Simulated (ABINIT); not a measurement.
# Excitons of CuI (Marshite): kernels and approximations, part 2 of 2

Aim: follow the lowest exciton of CuI (Marshite) as the mesh is refined.

ABINIT 10.8.3; PBE and many-body steps on it, plane waves. Known limits of the many-body steps: not at the basis limit; d shell near the gap, gap tends to lie low; no spin-orbit coupling; bindings not settled in the k mesh.

So far. Step 11 (k mesh (8×8×8)): The lowest state lies at 1.389 eV, 0.209 eV under the direct gap. Step 12 (Empty states on the mesh, 10×10×10 mesh, 25 bands): On this mesh the gap is 1.093 eV.

The database entry behind the starting cell differs from later determinations by our own check (about 0.15 % long (mineral sample)), so it need not match the best structure at ambient conditions.

In doubt: a PseudoDojo file used here is known to give poor structures and forces, which bears on pressures, cells, forces and phonons.

### 13. k mesh (10×10×10)

This step: Bethe-Salpeter equation on PBE with a scissors shift, plane waves, norm-conserving pseudopotentials.

File run.abi:

```
acell 3*1.0 Angstrom
rprim 
  0.000000000000 3.031500000000 3.031500000000
  3.031500000000 -0.000000000000 3.031500000000
  3.031500000000 3.031500000000 0.000000000000
ntypat 2
znucl 29 53
natom 2
typat 1 2
xred 
  0.250000000000 0.250000000000 0.250000000000
  0.000000000000 0.000000000000 0.000000000000
pp_dirpath "pseudos"
pseudos "Cu.upf, I.upf"
ecut 42
ngkpt 10 10 10
nshiftk 1
shiftk 0 0 0
kptopt 1
chksymbreak 0
istwfk *1
occopt 1
irdwfk 1
optdriver 99
bs_calctype 1
mbpt_sciss 0.505 eV
bs_loband 11
nband 14
bs_exchange_term 1
bs_coulomb_term 21
bs_coupling 0
bs_algorithm 1
bs_freq_mesh 0 5 0.05 eV
zcut 0.1 eV
ecuteps 3
ecutwfn 21
inclvkb 2
mdf_epsinf 6.6
irdden 1
indata_prefix "in"
outdata_prefix "out"
tmpdata_prefix "tmp"
```

The run is started by

```sh
OMP_NUM_THREADS=1 mpirun -n 8 abinit run.abi > log
```

The job ended after 3.4 min (8 MPI ranks of Arm Neoverse V2, shared host; peak memory 1.6 GiB).

Numbers from this step:

| Quantity | Value |
| --- | --- |
| direct gap of the transition levels | 1.598 eV |
| transitions in the window | 3000 |
| first strong exciton (over a fiftieth of the strongest listed) | 1.430 eV |
| lowest state | 1.430 eV |
| binding of the lowest state below the direct gap | 0.1680 eV |
| Coulomb term of one mesh cell | 0.1623 eV |

The binding is 1.0 times the screened Coulomb term of one mesh cell (0.16 eV), so it is not shown settled.

The lowest state lies at 1.430 eV, 0.168 eV under the direct gap.

Mean over the three Cartesian directions of q; broadening 0.1 eV; transition window only. Limits: finite bands, cutoff and mesh; d shell near the gap, gap tends to lie low; no spin-orbit coupling; exciton not shown settled in the k mesh. Table of ε₂ by photon energy; read off at these points:

```tsv
photon energy (eV)	BSE	no electron-hole interaction	Kohn-Sham, no shift
0.00	0	0	0
0.15	0.011	0.0064	0.0136
0.35	0.027	0.0156	0.0348
0.50	0.0415	0.0234	0.0571
0.70	0.0679	0.0365	0.113
0.85	0.0988	0.0499	0.227
1.05	0.182	0.0788	1.07
1.20	0.364	0.122	0.680
1.40	1.68	0.311	0.407
1.45	1.77	0.446	0.469
1.55	0.929	1.04	0.823
1.70	0.665	0.713	2.12
1.90	2.03	0.410	0.832
2.00	3.42	0.583	1.09
2.05	2.65	0.799	1.20
2.25	1.34	1.73	1.86
2.40	1.89	0.837	2.04
2.60	3.24	1.18	1.96
2.75	3.59	1.85	4.00
2.95	4.97	1.95	2.70
3.00	5.97	1.74	2.44
3.10	4.66	1.93	3.24
3.30	2.78	4.47	4.96
3.45	4.03	2.76	3.27
3.60	3.57	3.19	2.38
3.80	1.88	4.96	3.18
3.95	2.21	3.33	4.99
4.15	4.07	2.29	6.07
4.30	5.80	3.15	6.27
4.35	5.92	3.38	5.41
4.50	4.73	5.54	4.47
4.65	3.50	6.09	5.16
4.85	2.93	5.51	2.17
5.00	2.38	4.46	1.11
```

The window of bands is narrower than in the first exciton run, so this row is not like for like with it.

### 14. Empty states on the mesh, 12×12×12 mesh, 25 bands

This step: DFT, PBE, plane waves, norm-conserving pseudopotentials.

File run.abi:

```
acell 3*1.0 Angstrom
rprim 
  0.000000000000 3.031500000000 3.031500000000
  3.031500000000 -0.000000000000 3.031500000000
  3.031500000000 3.031500000000 0.000000000000
ntypat 2
znucl 29 53
natom 2
typat 1 2
xred 
  0.250000000000 0.250000000000 0.250000000000
  0.000000000000 0.000000000000 0.000000000000
pp_dirpath "pseudos"
pseudos "Cu.upf, I.upf"
ecut 42
ngkpt 12 12 12
nshiftk 1
shiftk 0 0 0
kptopt 1
chksymbreak 0
iscf -2
irdden 1
istwfk *1
nband 25
nbdbuf 4
tolwfr 1e-09
nstep 60
prtvol 0
indata_prefix "in"
outdata_prefix "out"
tmpdata_prefix "tmp"
```

It took 17 s on 8 MPI ranks; peak memory 0.66 GiB.

Numbers from this step:

```yaml
gap: 1.093 eV
k_of_the_valence_top: 0, 0, 0
k_of_the_conduction_bottom: 0, 0, 0
least_direct_gap: 1.093 eV
k_points_computed: 72
lowest_point_of_the_top_converged_band_above_the_valence_top: 10.70 eV
```

On this mesh the gap is 1.093 eV.

### 15. k mesh (12×12×12)

This step: Bethe-Salpeter equation on PBE with a scissors shift, plane waves, norm-conserving pseudopotentials.

run.abi, as its differences from that of step 14:

```diff
@@ -20,10 +20,21 @@
 chksymbreak 0
-iscf -2
+istwfk *1
+occopt 1
+irdwfk 1
+optdriver 99
+bs_calctype 1
+mbpt_sciss 0.505 eV
+bs_loband 11
+nband 14
+bs_exchange_term 1
+bs_coulomb_term 21
+bs_coupling 0
+bs_algorithm 1
+bs_freq_mesh 0 5 0.05 eV
+zcut 0.1 eV
+ecuteps 3
+ecutwfn 21
+inclvkb 2
+mdf_epsinf 6.6
 irdden 1
-istwfk *1
-nband 25
-nbdbuf 4
-tolwfr 1e-09
-nstep 60
-prtvol 0
 indata_prefix "in"
```

The job ended after 13 min (8 MPI ranks; peak memory 2.5 GiB; 1.7 h of CPU time).

Numbers from this step:

| Item | Value |
| --- | --- |
| direct gap of the transition levels | 1.598 eV |
| transitions in the window | 5184 |
| first strong exciton (over a fiftieth of the strongest listed) | 1.458 eV |
| lowest state | 1.458 eV |
| binding of the lowest state below the direct gap | 0.1405 eV |
| Coulomb term of one mesh cell | 0.1353 eV |

The binding is 1.0 times the screened Coulomb term of one mesh cell (0.14 eV), so it is not shown settled.

The lowest state lies at 1.458 eV, 0.141 eV under the direct gap.

The window of bands is narrower than in the first exciton run, so this row is not like for like with it.

### 16. Triplet (no exchange term)

run.abi, as its differences from that of step 15:

```diff
@@ -15,3 +15,3 @@
 ecut 42
-ngkpt 12 12 12
+ngkpt 4 4 4
 nshiftk 1
@@ -26,6 +26,6 @@
 mbpt_sciss 0.505 eV
-bs_loband 11
-nband 14
-bs_exchange_term 1
-bs_coulomb_term 21
+bs_loband 9
+nband 15
+bs_exchange_term 0
+bs_coulomb_term 11
 bs_coupling 0
@@ -37,4 +37,3 @@
 inclvkb 2
-mdf_epsinf 6.6
-irdden 1
+irdscr 1
 indata_prefix "in"
```

It took 7.8 s on 8 MPI ranks; peak memory 0.64 GiB.

The lowest triplet lies at 1.317 eV; without spin-orbit coupling triplets are dark, so no spectrum is read.

### 17. First band above the last

run.abi, as its differences from that of step 16:

```diff
@@ -26,5 +26,5 @@
 mbpt_sciss 0.505 eV
-bs_loband 9
+bs_loband 16
 nband 15
-bs_exchange_term 0
+bs_exchange_term 1
 bs_coulomb_term 11
@@ -33,3 +33,3 @@
 bs_freq_mesh 0 5 0.05 eV
-zcut 0.1 eV
+zcut 0.15 eV
 ecuteps 3
```

The job ended after 1.9 s (8 MPI ranks; peak memory 0.09 GiB).

The run stopped with an error after 1.9 s.

The program's words: Wrong number of transitions: my_hsize= 0

The fault put into this input: a window without a filled band.

### 18. The runs together

Times are wall times on 8 MPI ranks of Arm Neoverse V2, shared host, good to a factor of about two.

```tsv
run	mesh	transitions	broadening (eV)	direct gap (eV)	lowest state (eV)	binding (eV)	mesh cell's term (eV)	tallest peak (eV)	height	time
excitons	4×4×4	640	0.1	1.598	1.329	0.269	0.262	1.35	21.5	8 s
model screening	4×4×4	192	0.1	1.598	1.197	0.401	0.406	1.20	20.9	2.9 s
k mesh (6×6×6)	6×6×6	648	0.1	1.598	1.322	0.276	0.271	2.40	8.28	8.8 s
k mesh (8×8×8)	8×8×8	1536	0.1	1.598	1.389	0.209	0.203	2.85	6.62	45 s
k mesh (10×10×10)	10×10×10	3000	0.1	1.598	1.430	0.168	0.162	3.00	5.97	3.4 min
k mesh (12×12×12)	12×12×12	5184	0.1	1.598	1.458	0.141	0.135	4.50	6.01	13 min
triplet (no exchange term)	4×4×4	640	0.1	1.598	1.317	0.281	0.262	-	-	7.8 s
```

### 19. Results

```yaml
excitons: lowest state 1.329 eV (not settled in the k mesh)
model_screening: lowest state 1.197 eV (not settled in the k mesh)
k_mesh_6x6x6: lowest state 1.322 eV (not settled in the k mesh)
k_mesh_8x8x8: lowest state 1.389 eV (not settled in the k mesh)
k_mesh_10x10x10: lowest state 1.430 eV (not settled in the k mesh)
k_mesh_12x12x12: lowest state 1.458 eV (not settled in the k mesh)
triplet_no_exchange_term: lowest state 1.317 eV (not settled in the k mesh)
```

What this shows: On the 4×4×4 mesh the lowest exciton lies at 1.329 eV, 0.269 eV below the direct gap; one cell of the mesh carries a screened Coulomb term of 0.26 eV, so this binding is not shown settled. Between the two densest meshes the binding falls by 1.01 of the fall in the mesh cell's term (the screened Coulomb energy of a charge repeated on the supercell that the mesh stands for). The binding is still 1.0 times that term, so the mesh does not resolve the exciton and no limit can be drawn. Model screening, against «excitons (4×4×4)»: the lowest state moves by −0.132 eV (keys changed: bs_loband, nband, bs_coulomb_term, irdscr, mdf_epsinf and irdden). k mesh (6×6×6), against «model screening (4×4×4)»: the lowest state moves by +0.125 eV (keys changed: ngkpt). k mesh (8×8×8), against «k mesh (6×6×6)»: the lowest state moves by +0.067 eV (keys changed: ngkpt). k mesh (10×10×10), against «k mesh (8×8×8)»: the lowest state moves by +0.041 eV (keys changed: ngkpt). k mesh (12×12×12), against «k mesh (10×10×10)»: the lowest state moves by +0.027 eV (keys changed: ngkpt). Triplet (no exchange term), against «excitons (4×4×4)»: the lowest state moves by −0.013 eV (keys changed: bs_exchange_term). Triplets are dark. Lines within a few meV of each other can be one level split by numerical noise, or distinct levels. Screening is static and electronic alone, and only transitions inside the band window count. A d shell, filled or nearly so, lies near the gap. One-shot GW converges very slowly in bands there, not always from below, and on a semilocal start the gap tends to come out low; starts rich in exact exchange can overshoot instead. The many-body steps are scalar-relativistic: spin-orbit coupling is not in them.

[Paths, hosts, dates, memory and timing lines, banners, echoed tables and standing remarks are left out of the program output.]

[Logs are printed without paths, hosts, clocks, repeated set-up lines and the standing remarks that a program may print on its own settings, such as how far it seeks lower states.]

[Runs of the session that timed out or met a known fault of the program may be left out.]

[Hosts, paths, dates, database ids (printed as entryN), source tags and the programs' standing remarks are cut or masked in the printed files.]

[G0W0 gaps are taken among the corrected bands and points alone; a level outside them can change the order at an edge.]

[Where the unnamed code stands beside ABINIT at settings called matched, ABINIT's density can come from a denser mesh and the files from another edition; pairs whose starting gaps differed by over 0.03 eV were left out, so agreement reads better than it is.]
